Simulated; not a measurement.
# LiCuO2: parallel and opposed starts

Aim: find out whether LiCuO2 carries moments, and which collinear order costs least.

Method: PBEsol with U = 6 eV on Cu d; plane-wave spin-polarised DFT, collinear, default PAW files, self-consistent single point.

### 1. The starting structure

It takes space group P3m1 (No. 156, trigonal). Conventional cell: a = 2.968 Å, b = 2.968 Å, c = 5.090 Å, α = 90.00°, β = 90.00°, γ = 120.00°. Nearest to Li lie 4 O at 1.89 to 2.00 Å. Cu has 6 O at 1.99 to 2.07 Å nearest. O has 3 Li at 2.00 Å and 3 Cu at 2.07 Å nearest. O has 1 Li at 1.89 Å and 3 Cu at 1.99 Å nearest. Farther neighbours and most contacts between anions are not listed.

### 2. Run 1 (ferro +)

A self-consistent run from these starting moments shows which magnetic state they lead to.

All moments start parallel, the simplest order.

The input, input.yaml:

```yaml
crystal:
  lattice:
    - [2.9684615651, 0.0, 0.0]
    - [-1.4842307826, 2.5707631255, 0.0]
    - [0.0, 0.0, 5.09045]
  atoms:
    - { symbol: Li, position: [0.0, 0.0, 0.596475] }
    - { symbol: Cu, position: [0.33333333, 0.66666667, 0.027457], spin: 1.0 }
    - { symbol: O, position: [0.66666667, 0.33333333, 0.799763] }
    - { symbol: O, position: [0.0, 0.0, 0.225305] }
magnetization:
  spin_polarized: true
kpoints:
  mp_grid: { grid: [10, 10, 6] }
hamiltonian:
  xc: pbesol
  hubbard: { sites: [{ species: Cu, l: d, u_eff: 6.0 }] }
scf:
  occupations: { method: fermi_dirac, width: 0.1 }
checkpoint:
  write: ground.run
  compress: false
  write_wavefunctions: false
  write_every: 100000
output:
  write_density: true
  write_potential: true
  elf: true
  volumetric_format: npy
```

Run with:

```console
$ dft run input.yaml --threads 2 --pin off --max-ram 5120MiB --backend cpu --events-out ev --progress --plain --runs-dir out
```

The runs that follow: start 2: antiferro q=(0,1/2,0) +−; order 3, typed as antiferro q=(0,1/2,1/2) +−; order 4, typed as antiferro q=(0,0,1/2) +−; order 5, typed as ferro +; order 6, typed as antiferro q=(0,1/2,0) +−; start 7: antiferro q=(0,1/2,1/2) +−; ranking; against a Heisenberg model. Settings of the main run: cutoff 420 eV, 10×10×6 k-mesh, Fermi-Dirac occupations, smearing width 0.1 eV, start orbitals atoms.

Q: Predict the largest site moment in that state.

Of the runs that finished, the antiferromagnetic state from the start «antiferro q=(0,0,1/2) +−» lies lowest, with moments up to 0.827 μB, 4.4 meV a magnetic atom below the next, a ferromagnetic state. The moments on Cu change by no more than 1 % between the orders, so they keep their size. The couplings rank the orders as the self-consistent runs do; the largest miss is 7.47 meV, on an order at 103 meV.

* lowest state found: antiferromagnetic (started as antiferro q=(0,0,1/2) +−)
* largest site moment in that state: 0.827 μB
* net moment a cell in that state: 0 μB
* next state: ferromagnetic, 4.42 meV a magnetic atom higher

These are free energies at a smearing of 0.1 eV; extrapolated to zero width the step to the next state is 5.31 meV a magnetic atom.

Wall times in the study that this comes from, which may hold more runs than are used here (PBEsol+U, spin-polarised, LiCuO2, cutoff 420 eV), all on 2 threads of Arm Neoverse V1, shared host:

| run | atoms | k-mesh | runs | wall time |
| --- | --- | --- | --- | --- |
| SCF | 4 | 10×10×6 | 2 | 13 to 18 s each |
| SCF | 8 | 10×5×6 | 2 | 33 to 38 s each |
| SCF | 8 | 10×10×10 | 2 | 92 s each |
| SCF | 8 | 10×10×3 | 1 | 14 s |
| SCF, exchange couplings and bands, from a saved state | 8 | 10×10×3 | 1 | 40 min |

Each time is that of one step. Some steps read the files of earlier runs, which need not all be listed here.

[Logs and program files are shortened in this print: banners, set-up blocks, solver, clock and traceback lines can be left out without a mark of their own.]

[Logs are printed without paths, hosts, clocks, repeated set-up lines and the standing remarks that a program may print on its own settings, such as how far it seeks lower states.]

[Hosts, paths, dates, database ids (printed as entryN), source tags and the programs' standing remarks are cut or masked in the printed files.]

[Where a cell is said to come from a database of computed structures, the database is the Materials Project.]
